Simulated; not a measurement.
An input for the program (GaS (P6_3/mmc)):

```yaml
crystal:
  lattice:
    - [3.5918165032, 0.0, 0.0]
    - [-1.7959082516, 3.1106043375, 0.0]
    - [0.0, 0.0, 15.4410591402]
  atoms:
    - { symbol: Ga, position: [0.3333333333, 0.6666666667, 0.1707335621] }
    - { symbol: Ga, position: [0.6666666667, 0.3333333333, 0.6707335621] }
    - { symbol: Ga, position: [0.3333333333, 0.6666666667, 0.3292664379] }
    - { symbol: Ga, position: [0.6666666667, 0.3333333333, 0.8292664379] }
    - { symbol: S, position: [0.3333333333, 0.6666666667, 0.6003282895] }
    - { symbol: S, position: [0.6666666667, 0.3333333333, 0.1003282895] }
    - { symbol: S, position: [0.3333333333, 0.6666666667, 0.8996717105] }
    - { symbol: S, position: [0.6666666667, 0.3333333333, 0.3996717105] }
kpoints:
  mp_grid: { grid: [6, 6, 2] }
hamiltonian:
  xc: pbe
scf:
  occupations: { method: fixed }
gw:
  n_empty_bands: 594
  ecut_chi: 132
  qp_bands: [v2, c2]
  qp_kpoints: band_edges
  screening: { model: contour_deformation }
```

```sh
dft run input.yaml --threads 3 --pin off --max-ram 92160MiB --backend cuda --events-out ev --progress --plain --runs-dir out --devices 1 --max-vram 13GiB
```

How long will it take on 1 × NVIDIA H100 80GB HBM3 (shared by 6 runs) with 3 threads of AMD EPYC 7R13 (Zen 3), shared host, and how much memory?

It took 59 s; on shared hardware allow 29 s to 2 min. Peak host memory was 2.5 GiB. The sizes that set the cost: 3351 plane waves a state, 14 irreducible k points, 632 bands summed, 611 plane waves in the screening and 7 SCF cycles.

The screening grows as filled bands × empty bands × pairs of k points, times the square of the screening basis for the matrix.

[Paths, hosts, dates, memory and timing lines, banners, echoed tables and standing remarks are left out of the program output.]

[Logs are printed without paths, hosts, clocks, repeated set-up lines and the standing remarks that a program may print on its own settings, such as how far it seeks lower states.]

[Runs of the session that timed out or met a known fault of the program may be left out.]

[Cells called generated may have been cut or substituted from an entry of the Crystallography Open Database or the Materials Project.]

[Hosts, paths, dates, database ids (printed as entryN), source tags and the programs' standing remarks are cut or masked in the printed files.]
